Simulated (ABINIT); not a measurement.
## GaP (F-43m): G0W0 in ABINIT against the plane-wave cutoff

How does the gap of GaP (F-43m) converge in the plane-wave cutoff?

Method: PBE and many-body steps on it, plane waves, in ABINIT 10.8.3.

### 1. Set-up

It takes space group F-43m (No. 216, cubic). Conventional cell: a = 5.450 Å, b = 5.450 Å, c = 5.450 Å, α = 90.00°, β = 90.00°, γ = 90.00°. Ga has 4 P at 2.36 Å nearest. Nearest to P lie 4 Ga at 2.36 Å. Farther neighbours are not listed.

Coordinates:

```cif
data_structure
_symmetry_space_group_name_H-M 'P 1'
_symmetry_Int_Tables_number 1
_cell_length_a 3.8541
_cell_length_b 3.8541
_cell_length_c 3.8541
_cell_angle_alpha 60.000
_cell_angle_beta 60.000
_cell_angle_gamma 60.000
_cell_volume 40.48
loop_
_atom_site_label
_atom_site_type_symbol
_atom_site_fract_x
_atom_site_fract_y
_atom_site_fract_z
_atom_site_occupancy
Ga1 Ga 0.00000 0.00000 0.00000 1
P2 P 0.25000 0.25000 0.25000 1
```

The cell and positions come from the Crystallography Open Database and are kept as given unless a step says otherwise.

### 2. Empty states on the mesh, 4×4×4 mesh, 108 bands

This step: ABINIT 10.8.3; DFT, PBE, plane waves, norm-conserving pseudopotentials.

The sums over transitions need many empty states on a uniform mesh; this step solves for them.

run.abi

```
acell 3*1.0 Angstrom
rprim 
  0.000000000000 2.725250000000 2.725250000000
  2.725250000000 0.000000000000 2.725250000000
  2.725250000000 2.725250000000 0.000000000000
ntypat 2
znucl 31 15
natom 2
typat 1 2
xred 
  0.000000000000 0.000000000000 0.000000000000
  0.250000000000 0.250000000000 0.250000000000
pp_dirpath "pseudos"
pseudos "Ga.upf, P.upf"
ecut 36
ngkpt 4 4 4
nshiftk 1
shiftk 0 0 0
kptopt 1
chksymbreak 0
irdden 1
istwfk *1
nband 108
prtvol 0
optdriver 6
gwr_task "HDIAGO"
paral_kgb 0
occopt 1
indata_prefix "in"
outdata_prefix "out"
tmpdata_prefix "tmp"
```

Started as:

```sh
> OMP_NUM_THREADS=1 mpirun -n 4 abinit run.abi > log
```

Numbers of over 12 decimals in the logs are rounded to 6 here.

The program printed:

```text
.Version 10.8.3 of ABINIT. v10.8.2 released Aug 2026.

 Symmetries : space group F-4 3 m (#216); Bravais cF (face-center cubic)
[... echo of the input left out ...]
== DATASET  1 ==================================================================
-   mpi_nproc: 4, omp_nthreads: 1 (-1 if OMP is not activated)

--- !DatasetInfo
iteration_state: {dtset: 1, }
dimensions: {natom: 2, nkpt: 8, mband: 108, nsppol: 1, nspinor: 1, nspden: 1, mpw: 2832, }
cutoff_energies: {ecut:  36.0, pawecutdg:  -1.0, }
[...]
Indirect band gap semiconductor
 Fundamental gap:     1.653 (eV)
   VBM:     4.357 (eV) at k: [ 0.0000E+00,  0.0000E+00,  0.0000E+00]
   CBM:     6.010 (eV) at k: [ 5.0000E-01,  5.0000E-01,  0.0000E+00]
 Direct gap:         1.817 (eV) at k: [ 0.0000E+00,  0.0000E+00,  0.0000E+00]

== END DATASET(S) ==============================================================
================================================================================

 -outvars: echo values of variables after computation  --------
           etotal      0.0000000000E+00
            nband         108
             nkpt           8
          spgroup         216
 [... the other variables as echoed above ...]

 Calculation completed.
```

Run time: 40 s. Hardware: 4 MPI ranks of Arm Neoverse V1, shared host; peak memory 1.9 GiB.

This step gave:

```
gap                                                           : 1.653 eV
k of the valence top                                          : 0, 0, 0
k of the conduction bottom                                    : 0.5, 0.5, 0
least direct gap                                              : 1.817 eV
k points computed                                             : 8
lowest point of the top converged band, above the valence top : 88.9156 eV
```

On this mesh the gap is 1.653 eV.

The density comes from a self-consistent run that is not shown.

### 3. Empty states on the mesh, 4×4×4 mesh, 36 bands

run.abi: that of step 2 with these lines changed.

```diff
@@ -14,3 +14,3 @@
 pseudos "Ga.upf, P.upf"
-ecut 36
+ecut 22
 ngkpt 4 4 4
@@ -20,10 +20,10 @@
 chksymbreak 0
+iscf -2
 irdden 1
 istwfk *1
-nband 108
+nband 36
+nbdbuf 4
+tolwfr 1e-09
+nstep 60
 prtvol 0
-optdriver 6
-gwr_task "HDIAGO"
-paral_kgb 0
-occopt 1
 indata_prefix "in"
```

The program printed:

```text
.Version 10.8.3 of ABINIT. v10.8.2 released Aug 2026.

 Symmetries : space group F-4 3 m (#216); Bravais cF (face-center cubic)
[... echo of the input left out ...]
== DATASET  1 ==================================================================
-   mpi_nproc: 4, omp_nthreads: 1 (-1 if OMP is not activated)

--- !DatasetInfo
iteration_state: {dtset: 1, }
dimensions: {natom: 2, nkpt: 8, mband: 36, nsppol: 1, nspinor: 1, nspden: 1, mpw: 1363, }
cutoff_energies: {ecut:  22.0, pawecutdg:  -1.0, }
[...]
0.62186    0.62186    0.62186    0.74444    1.05162    1.05162    1.05162    1.16612
   1.16612    1.16612    1.17117    1.17117    1.25366    1.25366    1.25366    1.56172
   1.59733    1.59733    1.65017    1.65017
 prteigrs : prtvol=0 or 1, do not print more k-points.

== END DATASET(S) ==============================================================
================================================================================

 -outvars: echo values of variables after computation  --------
            nband          36
             nkpt           8
          spgroup         216
 [... the other variables as echoed above ...]

 Calculation completed.
```

It took 3.7 s on 4 MPI ranks; peak memory 0.23 GiB; 14 s of CPU time.

Numbers from this step:

```
gap                                                           : 1.582 eV
k of the valence top                                          : 0, 0, 0
k of the conduction bottom                                    : 0.5, 0, 0
least direct gap                                              : 1.684 eV
k points computed                                             : 8
lowest point of the top converged band, above the valence top : 29.90 eV
```

On this mesh the gap is 1.582 eV.

### 4. Empty states on the mesh, 4×4×4 mesh, 36 bands

run.abi: that of step 3 with these lines changed.

```diff
@@ -14,3 +14,3 @@
 pseudos "Ga.upf, P.upf"
-ecut 22
+ecut 29
 ngkpt 4 4 4
```

The program printed:

```text
.Version 10.8.3 of ABINIT. v10.8.2 released Aug 2026.

 Symmetries : space group F-4 3 m (#216); Bravais cF (face-center cubic)
[... echo of the input left out ...]
== DATASET  1 ==================================================================
-   mpi_nproc: 4, omp_nthreads: 1 (-1 if OMP is not activated)

--- !DatasetInfo
iteration_state: {dtset: 1, }
dimensions: {natom: 2, nkpt: 8, mband: 36, nsppol: 1, nspinor: 1, nspden: 1, mpw: 2085, }
cutoff_energies: {ecut:  29.0, pawecutdg:  -1.0, }
[...]
0.61803    0.61803    0.61803    0.74237    1.05029    1.05029    1.05029    1.15824
   1.15824    1.16096    1.16096    1.16096    1.25133    1.25133    1.25133    1.56205
   1.59259    1.59259    1.62833    1.62833
 prteigrs : prtvol=0 or 1, do not print more k-points.

== END DATASET(S) ==============================================================
================================================================================

 -outvars: echo values of variables after computation  --------
            nband          36
             nkpt           8
          spgroup         216
 [... the other variables as echoed above ...]

 Calculation completed.
```

Wall time 5.2 s (4 MPI ranks); peak memory 0.24 GiB.

This step gave:

```yaml
gap: 1.658 eV
k_of_the_valence_top: 0, 0, 0
k_of_the_conduction_bottom: 0.5, 0.5, 0
least_direct_gap: 1.812 eV
k_points_computed: 8
lowest_point_of_the_top_converged_band_above_the_valence_top: 29.78 eV
```

On this mesh the gap is 1.658 eV.

### 5. Empty states on the mesh, 4×4×4 mesh, 36 bands

run.abi: that of step 4 with these lines changed.

```diff
@@ -14,3 +14,3 @@
 pseudos "Ga.upf, P.upf"
-ecut 29
+ecut 45
 ngkpt 4 4 4
```

The program printed:

```text
.Version 10.8.3 of ABINIT. v10.8.2 released Aug 2026.

 Symmetries : space group F-4 3 m (#216); Bravais cF (face-center cubic)
[... echo of the input left out ...]
== DATASET  1 ==================================================================
-   mpi_nproc: 4, omp_nthreads: 1 (-1 if OMP is not activated)

--- !DatasetInfo
iteration_state: {dtset: 1, }
dimensions: {natom: 2, nkpt: 8, mband: 36, nsppol: 1, nspinor: 1, nspden: 1, mpw: 3972, }
cutoff_energies: {ecut:  45.0, pawecutdg:  -1.0, }
[...]
0.61776    0.61776    0.61776    0.74223    1.05009    1.05009    1.05009    1.15723
   1.15723    1.16055    1.16055    1.16055    1.25112    1.25112    1.25112    1.56194
   1.59222    1.59222    1.62630    1.62630
 prteigrs : prtvol=0 or 1, do not print more k-points.

== END DATASET(S) ==============================================================
================================================================================

 -outvars: echo values of variables after computation  --------
            nband          36
             nkpt           8
          spgroup         216
 [... the other variables as echoed above ...]

 Calculation completed.
```

It took 9.2 s on 4 MPI ranks; peak memory 0.27 GiB.

This step gave:

| Property | Result |
| --- | --- |
| gap | 1.653 eV |
| k of the valence top | 0, 0, 0 |
| k of the conduction bottom | 0.5, 0.5, 0 |
| least direct gap | 1.817 eV |
| k points computed | 8 |
| lowest point of the top converged band, above the valence top | 29.76 eV |

On this mesh the gap is 1.653 eV.

### 6. Screening, 4×4×4 mesh, 32 bands, screening to 106.1 eV

The RPA dielectric matrix is built and inverted for each q.

This step: RPA screening on PBE, plane waves, norm-conserving pseudopotentials.

run.abi: that of step 5 with these lines changed.

```diff
@@ -14,3 +14,3 @@
 pseudos "Ga.upf, P.upf"
-ecut 45
+ecut 22
 ngkpt 4 4 4
@@ -20,10 +20,11 @@
 chksymbreak 0
-iscf -2
-irdden 1
 istwfk *1
-nband 36
-nbdbuf 4
-tolwfr 1e-09
-nstep 60
-prtvol 0
+occopt 1
+irdwfk 1
+optdriver 3
+nband 32
+ecuteps 3.9
+inclvkb 2
+awtr 1
+symchi 1
 indata_prefix "in"
```

The program printed:

```text
.Version 10.8.3 of ABINIT. v10.8.2 released Aug 2026.

 Symmetries : space group F-4 3 m (#216); Bravais cF (face-center cubic)
[... echo of the input left out ...]
== DATASET  1 ==================================================================
-   mpi_nproc: 4, omp_nthreads: 1 (-1 if OMP is not activated)

--- !DatasetInfo
iteration_state: {dtset: 1, }
dimensions: {natom: 2, nkpt: 8, mband: 32, nsppol: 1, nspinor: 1, nspden: 1, mpw: 1363, }
cutoff_energies: {ecut:  22.0, pawecutdg:  -1.0, }
electrons: {nelect:   1.80000000E+01, charge:   0.00000000E+00, occopt:   1.00000000E+00, tsmear:   1.00000000E-02, }

 SCREENING: Calculation of the susceptibility and dielectric matrices

 Based on a program developped by R.W. Godby, V. Olevano, G. Onida, and L. Reining.
 Incorporated in ABINIT by V. Olevano, G.-M. Rignanese, and M. Torrent.
.Using double precision arithmetic ; gwpc =  8

[... cell and pseudopotentials left out ...]
--------------------------------------------------------------------------------

 ==== K-mesh for the wavefunctions ====
 Number of points in the irreducible wedge :     8
[... list of points left out ...]
 Together with 24 symmetry operations and time-reversal symmetry
 yields    64 points in the full Brillouin Zone.

 ==== Q-mesh for the screening function ====
 Number of points in the irreducible wedge :     8
[... list of points left out ...]
 Together with 24 symmetry operations and time-reversal symmetry
 yields    64 points in the full Brillouin Zone.

 setmesh: FFT mesh size selected  =    24x   24x   24
          total number of points  =        13824

 vcoul_init : cutoff-mode = AUXILIARY_FUNCTION
 q-points for optical limit:   1
     1)      0.000010    0.000020    0.000030

- screening: taking advantage of time-reversal symmetry
- Maximum band index for partially occupied states nbvw = 9
- Remaining bands to be divided among processors   nbcw = 23
- Number of bands treated by each node ~5

 Number of electrons calculated from density =   18.0000; Expected =   18.0000
 average of density, n =  0.065891
 r_s =    1.5359
 omega_plasma =   24.7610 [eV]

 calculating chi0 at frequencies [eV] :
  1    0.000000E+00    0.000000E+00
  2    0.000000E+00    2.476105E+01

--------------------------------------------------------------------------------
  q-point number  1        q = ( 0.000000, 0.000000, 0.000000) [r.l.u.]
--------------------------------------------------------------------------------
[... chi0 elements left out ...]
 For q-point:  0.000010 0.000020 0.000030
  dielectric constant =  19.3282
  dielectric constant without local fields =  21.0135

  Average fulfillment of the sum rule on Im[epsilon] for q-point    1 :     32.83  [%]
[... wings left out ...]
  q-point number  2        q = ( 0.250000, 0.000000, 0.000000) [r.l.u.]
--------------------------------------------------------------------------------
[... chi0 elements left out ...]
  Average fulfillment of the sum rule on Im[epsilon] for q-point    2 :     47.60  [%]

 [... 6 further q-points ...]
```

It took 5 s on 4 MPI ranks; peak memory 0.37 GiB; 20 s of CPU time.

This step gave:

```yaml
eps_infinity_with_local_fields_on_this_mesh_along_the_program_s_q_direction: 19.33
the_same_without_local_fields: 21.01
plasma_frequency: 24.76 eV
plane_waves_in_the_screening_matrix: 113
```

Local fields lower ε∞ by 8 %. On a Γ-centred mesh this coarse the value itself is usually too large, while a short band sum pulls it down.

### 7. 22 Ha

This step: G0W0 on PBE, plane waves, norm-conserving pseudopotentials.

run.abi: that of step 6 with these lines changed.

```diff
@@ -23,8 +23,17 @@
 irdwfk 1
-optdriver 3
+optdriver 4
 nband 32
+gwcalctyp 0
+ecutsigx 22
+symsigma 1
+nkptgw 2
+kptgw 
+  0.0000000000 0.0000000000 0.0000000000
+  0.5000000000 0.0000000000 0.0000000000
+bdgw 
+  7 13
+  8 12
 ecuteps 3.9
-inclvkb 2
-awtr 1
-symchi 1
+irdscr 1
+ppmodel 1
 indata_prefix "in"
```

The program printed:

```text
.Version 10.8.3 of ABINIT. v10.8.2 released Aug 2026.

 Symmetries : space group F-4 3 m (#216); Bravais cF (face-center cubic)
[... echo of the input left out ...]
== DATASET  1 ==================================================================
-   mpi_nproc: 4, omp_nthreads: 1 (-1 if OMP is not activated)

--- !DatasetInfo
iteration_state: {dtset: 1, }
dimensions: {natom: 2, nkpt: 8, mband: 32, nsppol: 1, nspinor: 1, nspden: 1, mpw: 1363, }
cutoff_energies: {ecut:  22.0, pawecutdg:  -1.0, }
electrons: {nelect:   1.80000000E+01, charge:   0.00000000E+00, occopt:   1.00000000E+00, tsmear:   1.00000000E-02, }

 SIGMA: Calculation of the GW corrections

 Based on a program developped by R.W. Godby, V. Olevano, G. Onida, and L. Reining.
 Incorporated in ABINIT by V. Olevano, G.-M. Rignanese, and M. Torrent.
.Using double precision arithmetic ; gwpc =  8

[... cell and pseudopotentials left out ...]
--------------------------------------------------------------------------------

 ==== K-mesh for the wavefunctions ====
 Number of points in the irreducible wedge :     8
[... list of points left out ...]
 Together with 24 symmetry operations and time-reversal symmetry
 yields    64 points in the full Brillouin Zone.

 ==== Q-mesh for screening function ====
 Number of points in the irreducible wedge :     8
[... list of points left out ...]
 Together with 24 symmetry operations and time-reversal symmetry
 yields    64 points in the full Brillouin Zone.

 vcoul_init : cutoff-mode = AUXILIARY_FUNCTION
 q-points for optical limit:   1
     1)      0.000010    0.000020    0.000030
 setmesh: FFT mesh size selected  =    32x   32x   32
          total number of points  =        32768

 Number of electrons calculated from density =   18.0000; Expected =   18.0000
 average of density, n =  0.065891
 r_s =    1.5359
 omega_plasma =   24.7610 [eV]

 === KS Band Gaps ===
  >>>> For spin  1
   Minimum direct gap =   1.6835 [eV], located at k-point      :   0.0000  0.0000  0.0000
   Fundamental gap    =   1.5815 [eV], Top of valence bands at :   0.0000  0.0000  0.0000
                                       Bottom of conduction at :   0.5000  0.0000  0.0000
 SIGMA fundamental parameters:
 PLASMON POLE MODEL  1
 number of plane-waves for SigmaX                 1363
 number of plane-waves for SigmaC and W            113
 number of plane-waves for wavefunctions          1363
 number of bands                                    32
 number of independent spin polarizations            1
 number of spinorial components                      1
 number of k-points in IBZ                           8
 number of q-points in IBZ                           8
 number of symmetry operations                      24
 number of k-points in BZ                           64
 number of q-points in BZ                           64
 number of frequencies for dSigma/dE                 9
 frequency step for dSigma/dE [eV]                0.25
 number of omega for Sigma on real axis              0
 max omega for Sigma on real axis  [eV]           0.00
 zcut for avoiding poles [eV]                     0.10

 EPSILON^-1 parameters (SCR file):
 dimension of the eps^-1 matrix on file            113
 dimension of the eps^-1 matrix used               113
 number of plane-waves for wavefunctions          1363
 number of bands                                    32
 number of q-points in IBZ                           8
 number of frequencies                               2
 number of real frequencies                          1
 number of imag frequencies                          1

 matrix elements of self-energy operator (all in [eV])

 Perturbative Calculation

--- !SelfEnergy_ee
iteration_state: {dtset: 1, }
kpoint     : [   0.000,    0.000,    0.000, ]
spin       : 1
KS_gap     :    1.684
QP_gap     :    2.240
Delta_QP_KS:    0.556
data: !SigmaeeData |
     Band     E0 <VxcDFT>   SigX SigC(E0)      Z dSigC/dE  Sig(E)    E-E0       E
        7   4.409 -12.772 -14.555   1.829   0.783  -0.276 -12.736   0.037   4.445
        8   4.409 -12.772 -14.555   1.829   0.783  -0.276 -12.736   0.037   4.445
        9   4.409 -12.772 -14.555   1.829   0.783  -0.276 -12.736   0.037   4.445
       10   6.092 -12.524  -8.166  -3.608   0.790  -0.265 -11.931   0.593   6.685
       11   8.235 -10.953  -6.899  -3.507   0.792  -0.263 -10.520   0.434   8.668
       12   8.235 -10.953  -6.899  -3.507   0.792  -0.263 -10.520   0.434   8.668
[...]
--- !SelfEnergy_ee
iteration_state: {dtset: 1, }
kpoint     : [   0.500,    0.000,    0.000, ]
spin       : 1
KS_gap     :    2.715
QP_gap     :    3.435
Delta_QP_KS:    0.721
data: !SigmaeeData |
     Band     E0 <VxcDFT>   SigX SigC(E0)      Z dSigC/dE  Sig(E)    E-E0       E
[...]
10   5.990 -11.558  -7.476  -3.412   0.797  -0.254 -11.024   0.534   6.524
       11   9.129 -10.580  -5.945  -3.874   0.799  -0.252  -9.972   0.608   9.736
       12   9.129 -10.580  -5.945  -3.874   0.799  -0.252  -9.972   0.608   9.736

== END DATASET(S) ==============================================================
================================================================================

 -outvars: echo values of variables after computation  --------
           etotal      0.0000000000E+00
            nband          32
             nkpt           8
          spgroup         216
 [... the other variables as echoed above ...]

 Calculation completed.
```

Run time: 3.1 s. Hardware: 4 MPI ranks; peak memory 0.36 GiB.

Numbers from this step:

| Property | Result |
| --- | --- |
| G0W0 gap on the points computed | 2.079 eV |
| starting gap on the mesh | 1.582 eV |
| k of the valence top | 0, 0, 0 |
| k of the conduction bottom | 0.5, 0, 0 |
| Z at the valence top | 0.783 |
| Z at the conduction bottom | 0.797 |
| least direct G0W0 gap on the computed points | 2.240 eV |

(Continued in part 2 of 2.)

[Paths, hosts, dates, memory and timing lines, banners, echoed tables and standing remarks are left out of the program output.]

[Logs are printed without paths, hosts, clocks, repeated set-up lines and the standing remarks that a program may print on its own settings, such as how far it seeks lower states.]

[Runs of the session that timed out or met a known fault of the program may be left out.]

[Hosts, paths, dates, database ids (printed as entryN), source tags and the programs' standing remarks are cut or masked in the printed files.]

[G0W0 gaps are taken among the corrected bands and points alone; a level outside them can change the order at an edge.]

[Where the unnamed code stands beside ABINIT at settings called matched, ABINIT's density can come from a denser mesh and the files from another edition; pairs whose starting gaps differed by over 0.03 eV were left out, so agreement reads better than it is.]
